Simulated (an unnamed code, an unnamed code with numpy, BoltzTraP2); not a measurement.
# CdS (Greenockite): deformation potentials from strained cells

Wanted: volume and shear deformation potentials of CdS (Greenockite), with elastic constants from the same runs.

Program: the unnamed code. Level of theory: DFT LDA, scalar-relativistic, plane waves, PAW; PAW set soft_1. Results are calculated unless marked as measured.

This is a report of a sequence of runs, with most program output left out.

The database entry behind the starting cell differs from later determinations by our own check (about 0.35 % long), so it need not match the best structure at ambient conditions.

## 1. Starting point

Symmetry: P6_3mc, No. 186, hexagonal system. The conventional cell has a = 4.150 Å, b = 4.150 Å, c = 6.737 Å, α = 90.00°, β = 90.00°, γ = 120.00°. Nearest to Cd lie 4 S at 2.53 to 2.54 Å. S has 4 Cd at 2.53 to 2.54 Å nearest. Farther neighbours and most contacts between anions are not listed.

## 2. Run at the given cell

The cell keeps its given size, so that the results do not carry the functional's error in volume. The ions relax in it.

Contents of input.yaml:

```yaml
crystal:
  lattice:
    - [4.15, 0.0, 0.0]
    - [-2.075, 3.594005, 0.0]
    - [0.0, 0.0, 6.737]
  atoms:
    - { symbol: Cd, position: [0.333333, 0.666667, 0.0] }
    - { symbol: Cd, position: [0.666667, 0.333333, 0.5] }
    - { symbol: S, position: [0.333333, 0.666667, 0.375] }
    - { symbol: S, position: [0.666667, 0.333333, 0.875] }
kpoints:
  mp_grid: { grid: [9, 9, 4] }
hamiltonian:
  xc: lda
  pseudopotentials: { kind: paw, paw: { folder: soft_1 }, xc_functional: pbe }
scf:
  occupations: { method: gaussian, width: 0.02 }
output:
  forces: true
  stress: true
  eigenvalues: true
  populations: true
relax:
  adjacent_minimum: "off"
  f_tol: 0.001
  max_steps: 60
```

Started as:

```bash
$ dft run input.yaml --threads 4 --pin off --max-ram 9216MiB --backend cpu --events-out ev --progress --plain --runs-dir out
```

Wall time 29 s (4 threads of Arm Neoverse N1, shared host); peak memory 0.41 GiB; 62 s of CPU time.

Step by step:

| step | energy less that of the first step (eV) | largest force component (eV/Å) |
| --- | --- | --- |
| 1 | 0.0000 | 0.0617 |
| 2 | -0.0007 | 0.0272 |
| 3 | -0.0008 | 0.0006 |
| 4 | -0.0008 | 0.0006 |

The run keeps the 12 symmetry operations that it works with, so distortions that break them were not tested.

Final coordinates:

```cif
data_structure
_symmetry_space_group_name_H-M 'P 1'
_symmetry_Int_Tables_number 1
_cell_length_a 4.1500
_cell_length_b 4.1500
_cell_length_c 6.7370
_cell_angle_alpha 90.000
_cell_angle_beta 90.000
_cell_angle_gamma 120.000
_cell_volume 100.48
loop_
_atom_site_label
_atom_site_type_symbol
_atom_site_fract_x
_atom_site_fract_y
_atom_site_fract_z
_atom_site_occupancy
Cd1 Cd 0.33333 0.66667 0.99899 1
Cd2 Cd 0.66667 0.33333 0.49899 1
S3 S 0.33333 0.66667 0.37601 1
S4 S 0.66667 0.33333 0.87601 1
```

This step gave:

```
free energy                         : -17977.3563 eV
pressure                            : -3.112 GPa
energy per atom                     : -4494.3391 eV
volume per atom                     : 25.12 Å³/atom
VBM k                               : 0, 0, 0
CBM k                               : 0, 0, 0
gap on the ground-state mesh        : 0.9159 eV
direct gap on the ground-state mesh : 0.9159 eV
```

The relaxation ends 0.2 meV an atom lower, with a largest force component of 6.2e-4 eV/Å.

## 3. Effective masses

The curvature is taken from levels at small steps around each extremum, in 13 directions and at two step lengths.

Contents of input.yaml:

```yaml
crystal:
  lattice:
    - [4.1499997542, 0.0, 0.0]
    - [-2.0749998771, 3.5940052129, 0.0]
    - [0.0, 0.0, 6.737]
  atoms:
    - { symbol: Cd, position: [0.3333333333, 0.6666666667, -0.0010099731] }
    - { symbol: Cd, position: [0.6666666667, 0.3333333333, 0.4989900269] }
    - { symbol: S, position: [0.3333333333, 0.6666666667, 0.3760099731] }
    - { symbol: S, position: [0.6666666667, 0.3333333333, 0.8760099731] }
kpoints:
  mp_grid: { grid: [9, 9, 4] }
hamiltonian:
  xc: lda
  pseudopotentials: { kind: paw, paw: { folder: soft_1 }, xc_functional: pbe }
scf:
  occupations: { method: gaussian, width: 0.01 }
  n_extra_bands: 10
output:
  eigenvalues: true
  eigenstates:
    kpoints:
      - [0.0, 0.0, 0.0]
      - [0.005283944, -0.002641972, 0.0]
      - [0.0, 0.00457603, 0.0]
      - [0.0, 0.0, 0.008577815]
      - [0.003736312, 0.001367585, 0.0]
      - [0.003736312, -0.005103898, 0.0]
      - [0.003736312, -0.001868156, 0.006065431]
      - [0.003736312, -0.001868156, -0.006065431]
      [... 98 more points cut here ...]
checkpoint:
  read: start.run
  write: ck
  compress: false
  write_wavefunctions: false
  write_every: 100000
```

Wall time 23 s (4 threads); peak memory 0.46 GiB.

This step gave:

```
gap                             : 0.9159 eV
least direct gap at the extrema : 0.9159 eV
```

Principal masses from central differences at 0.008 and 0.03 1/Å; none where several bands meet, where no mass tensor could be fitted or where the gap at the point is too small for a parabola. Band extrema:

| band | point | k1 | k2 | k3 | valleys in the zone | degeneracy | E - E_VBM (eV) | direct gap there (eV) | m1 (m_e) | m2 (m_e) | m3 (m_e) | DOS mass of one valley (m_e) | conductivity mass (m_e) | non-parabolicity (1/eV) |
| --- | --- | --- | --- | --- | --- | --- | --- | --- | --- | --- | --- | --- | --- | --- |
| conduction | Γ | 0 | 0 | 0 | 1 | 1 | 0.9159 | 0.9159 | 0.0986 | 0.104 | 0.104 | 0.102 | 0.102 | 1.1 |
| valence | Γ | 0 | 0 | 0 | 1 | 2 | 0 | 0.9159 | - | - | - | - | - | - |

The refined gap is 0.916 eV, within a few meV of the value on the ground-state mesh.

## 4. Strained cell: uniform, +0.5 %

Uniform scaling of the cell gives the volume potentials and the stiffness against it.

The cell differs from the one that the last finished run ended in (a 4.150 → 4.171 Å, b 4.150 → 4.171 Å, c 6.737 → 6.771 Å).

Contents of input.yaml:

```yaml
crystal:
  lattice:
    - [4.170749753, 0.0, 0.0]
    - [-2.0853748765, 3.6119752389, 0.0]
    - [0.0, 0.0, 6.770685]
  atoms:
    - { symbol: Cd, position: [0.3333333333, 0.6666666667, -0.0010099731] }
    - { symbol: Cd, position: [0.6666666667, 0.3333333333, 0.4989900269] }
    - { symbol: S, position: [0.3333333333, 0.6666666667, 0.3760099731] }
    - { symbol: S, position: [0.6666666667, 0.3333333333, 0.8760099731] }
kpoints:
  mp_grid: { grid: [6, 6, 4] }
hamiltonian:
  xc: lda
  pseudopotentials: { kind: paw, paw: { folder: soft_1 }, xc_functional: pbe }
scf:
  occupations: { method: gaussian, width: 0.01 }
  n_extra_bands: 8
output:
  forces: true
  stress: true
  eigenvalues: true
  eigenstates: { kpoints: [[0.0, 0.0, 0.0], [0.0, 0.0, 0.0]] }
  write_potential: true
  volumetric_format: npy
relax:
  adjacent_minimum: "off"
  f_tol: 0.002
  max_steps: 30
```

Elapsed: 9.1 s, on 4 threads; peak memory 0.37 GiB.

Hardly anything moved in the relaxation; the energy changed by under 0.2 meV an atom.

From the run's Fermi level; bands 1 to 26 are filled. Levels at the listed points:

| k1 | k2 | k3 | band 24 (eV) | band 25 (eV) | band 26 (eV) | band 27 (eV) | band 28 (eV) | band 29 (eV) |
| --- | --- | --- | --- | --- | --- | --- | --- | --- |
| 0 | 0 | 0 | -0.4778 | -0.4402 | -0.4402 | 0.4401 | 2.061 | 5.827 |
| 0 | 0 | 0 | -0.4778 | -0.4402 | -0.4402 | 0.4401 | 2.061 | 5.827 |

The pressure is -3.87 GPa.

## 5. Strained cell: uniform, -0.5 %

The opposite sign, so that central differences cancel the even orders.

The cell differs from the one that the last finished run ended in (a 4.171 → 4.129 Å, b 4.171 → 4.129 Å, c 6.771 → 6.703 Å).

Changes to input.yaml since step 4:

```diff
@@ -2,5 +2,5 @@
   lattice:
-    - [4.170749753, 0.0, 0.0]
-    - [-2.0853748765, 3.6119752389, 0.0]
-    - [0.0, 0.0, 6.770685]
+    - [4.1292497554, 0.0, 0.0]
+    - [-2.0646248777, 3.5760351868, 0.0]
+    - [0.0, 0.0, 6.703315]
   atoms:
```

Wall time 8.2 s (4 threads); peak memory 0.36 GiB.

No atom moved by 0.005 Å in the relaxation.

From the run's Fermi level; bands 1 to 26 are filled. Levels at the listed points:

| k1 | k2 | k3 | band 24 (eV) | band 25 (eV) | band 26 (eV) | band 27 (eV) | band 28 (eV) | band 29 (eV) |
| --- | --- | --- | --- | --- | --- | --- | --- | --- |
| 0 | 0 | 0 | -0.5175 | -0.4747 | -0.4747 | 0.4746 | 2.065 | 5.79 |
| 0 | 0 | 0 | -0.5175 | -0.4747 | -0.4747 | 0.4746 | 2.065 | 5.79 |

The pressure is -2.28 GPa.

## 6. Strained cell: along x, +0.5 %

A stretch along x gives the potentials and stresses for that axis.

The cell differs from the one that the last finished run ended in (a 4.129 → 4.171 Å, b 4.129 → 4.155 Å, c 6.703 → 6.737 Å).

Changes to input.yaml since step 5:

```diff
@@ -2,5 +2,5 @@
   lattice:
-    - [4.1292497554, 0.0, 0.0]
-    - [-2.0646248777, 3.5760351868, 0.0]
-    - [0.0, 0.0, 6.703315]
+    - [4.170749753, 0.0, 0.0]
+    - [-2.0853748765, 3.5940052129, 0.0]
+    - [0.0, 0.0, 6.737]
   atoms:
```

The job ended after 25 s (4 threads; peak memory 0.41 GiB; 62 s of CPU time).

Hardly anything moved in the relaxation; the energy changed by under 0.2 meV an atom.

From the run's Fermi level; bands 1 to 26 are filled. Levels at the listed points:

| k1 | k2 | k3 | band 24 (eV) | band 25 (eV) | band 26 (eV) | band 27 (eV) | band 28 (eV) | band 29 (eV) |
| --- | --- | --- | --- | --- | --- | --- | --- | --- |
| 0 | 0 | 0 | -0.4894 | -0.4659 | -0.4495 | 0.4495 | 2.042 | 5.781 |
| 0 | 0 | 0 | -0.4894 | -0.4659 | -0.4495 | 0.4495 | 2.042 | 5.781 |

## 7. Strained cell: along x, -0.5 %

The cell differs from the one that the last finished run ended in (a 4.171 → 4.129 Å, b 4.155 → 4.145 Å, γ 120.1 → 119.9°).

Changes to input.yaml since step 6:

```diff
@@ -2,4 +2,4 @@
   lattice:
-    - [4.170749753, 0.0, 0.0]
-    - [-2.0853748765, 3.5940052129, 0.0]
+    - [4.1292497554, 0.0, 0.0]
+    - [-2.0646248777, 3.5940052129, 0.0]
     - [0.0, 0.0, 6.737]
```

Run time: 20 s. Hardware: 4 threads; peak memory 0.41 GiB.

No atom moved by 0.005 Å in the relaxation.

From the run's Fermi level; bands 1 to 26 are filled. Levels at the listed points:

| k1 | k2 | k3 | band 24 (eV) | band 25 (eV) | band 26 (eV) | band 27 (eV) | band 28 (eV) | band 29 (eV) |
| --- | --- | --- | --- | --- | --- | --- | --- | --- |
| 0 | 0 | 0 | -0.5141 | -0.4738 | -0.4567 | 0.4567 | 2.077 | 5.788 |
| 0 | 0 | 0 | -0.5141 | -0.4738 | -0.4567 | 0.4567 | 2.077 | 5.788 |

## 8. Strained cell: along z, +0.5 %

A stretch along z gives the potentials and stresses for that axis.

The cell differs from the one that the last finished run ended in (a 4.129 → 4.150 Å, c 6.737 → 6.771 Å; other edges change by under 0.2 %).

Changes to input.yaml since step 7:

```diff
@@ -2,5 +2,5 @@
   lattice:
-    - [4.1292497554, 0.0, 0.0]
-    - [-2.0646248777, 3.5940052129, 0.0]
-    - [0.0, 0.0, 6.737]
+    - [4.1499997542, 0.0, 0.0]
+    - [-2.0749998771, 3.5940052129, 0.0]
+    - [0.0, 0.0, 6.770685]
   atoms:
```

Run time: 14 s. Hardware: 4 threads; peak memory 0.38 GiB.

From the run's Fermi level; bands 1 to 26 are filled. Levels at the listed points:

| k1 | k2 | k3 | band 24 (eV) | band 25 (eV) | band 26 (eV) | band 27 (eV) | band 28 (eV) | band 29 (eV) |
| --- | --- | --- | --- | --- | --- | --- | --- | --- |
| 0 | 0 | 0 | -0.5025 | -0.4474 | -0.4474 | 0.4473 | 2.096 | 5.835 |
| 0 | 0 | 0 | -0.5025 | -0.4474 | -0.4474 | 0.4473 | 2.096 | 5.835 |

## 9. Strained cell: along z, -0.5 %

The same strain reversed: the difference of the two runs gives the linear term.

The cell differs from the one that the last finished run ended in (c 6.771 → 6.703 Å).

Changes to input.yaml since step 8:

```diff
@@ -4,3 +4,3 @@
     - [-2.0749998771, 3.5940052129, 0.0]
-    - [0.0, 0.0, 6.770685]
+    - [0.0, 0.0, 6.703315]
   atoms:
```

Elapsed: 17 s, on 4 threads; peak memory 0.37 GiB.

From the run's Fermi level; bands 1 to 26 are filled. Levels at the listed points:

| k1 | k2 | k3 | band 24 (eV) | band 25 (eV) | band 26 (eV) | band 27 (eV) | band 28 (eV) | band 29 (eV) |
| --- | --- | --- | --- | --- | --- | --- | --- | --- |
| 0 | 0 | 0 | -0.4932 | -0.4672 | -0.4672 | 0.4672 | 2.031 | 5.783 |
| 0 | 0 | 0 | -0.4932 | -0.4672 | -0.4672 | 0.4672 | 2.031 | 5.783 |

## 10. Deformation potentials

Levels of different cells share no zero. Differences between bands need none; single edges are taken against the potential at the nuclei and a deep semicore band.

This step: DFT LDA, scalar-relativistic, plane waves, PAW; PAW set soft_1 (unnamed code with numpy post-processing).

This step gave:

| Item | Value |
| --- | --- |
| modulus for uniform scaling (Voigt) | 53.1 GPa |
| conduction volume potential | -4.2 eV, from the deepest semicore band |
| valence volume potential | -1.898 eV, from the deepest semicore band |
| longitudinal constants | 81.5, 81.5, 90.2 GPa, along x, y and z of the run's Cartesian frame, ions relaxed |
| bulk modulus | 53.1 GPa |
| volume deformation potential of the gap | -2.302 eV, dE_gap/dlnV |
| pressure coefficient of the gap | 43.4 meV/GPa |

Central differences at +-0.005; hydro per unit volume strain; mean over a degenerate set; potential at the nuclei: smooth potential under a Gaussian of 0.2 Å, mean over atoms; neither reference gives absolute potentials; axial rows are left out, since a level close to the edge can cross it under strain. Deformation, by row:

| strain | band | point | kx (Å⁻¹) | ky (Å⁻¹) | kz (Å⁻¹) | dE/d(strain), from the electrostatic potential at the nuclei (eV) | the same from the deepest semicore band (eV) | lowest branch less the mean (eV) | highest branch less the mean (eV) |
| --- | --- | --- | --- | --- | --- | --- | --- | --- | --- |
| hydro | conduction | Γ | 0 | 0 | 0 | -4.405 | -4.2 | - | - |
| hydro | valence | Γ | 0 | 0 | 0 | -2.103 | -1.898 | 0 | 0 |

One per cent more volume, by uniform scaling, moves the gap of 0.92 eV by -23 meV.

## 11. Summary of results

```json
{
  "modulus for uniform scaling (Voigt)": "53.1 GPa",
  "conduction volume potential": "-4.2 eV, from the deepest semicore band",
  "valence volume potential": "-1.898 eV, from the deepest semicore band",
  "longitudinal constants": "81.5, 81.5, 90.2 GPa, along x, y and z of the run's Cartesian frame, ions relaxed",
  "bulk modulus": "53.1 GPa",
  "volume deformation potential of the gap": "-2.302 eV, dE_gap/dlnV",
  "pressure coefficient of the gap": "43.4 meV/GPa"
}
```

The gap changes by -2.30 eV per unit of uniform volume strain, and by 43 meV per GPa of hydrostatic pressure. Uniform shrinking of the cell opens the gap. Differences between bands need no reference. Shifts of a single edge depend on the reference, and neither one used here is absolute. Spin–orbit coupling is left out, which can shift and split bands of the heavier elements. The cell is held at the given size, where this functional leaves a pressure of -3.1 GPa; gaps, masses and elastic constants belong to that cell. The PAW files were made for PBE, whichever functional acts on the valence electrons.

[Launcher and loader lines and one remark on files are left out of these logs.]

[Logs are printed without paths, hosts, clocks, repeated set-up lines and the standing remarks that a program may print on its own settings, such as how far it seeks lower states.]

[Hosts, paths, dates, database ids (printed as entryN), source tags and the programs' standing remarks are cut or masked in the printed files.]
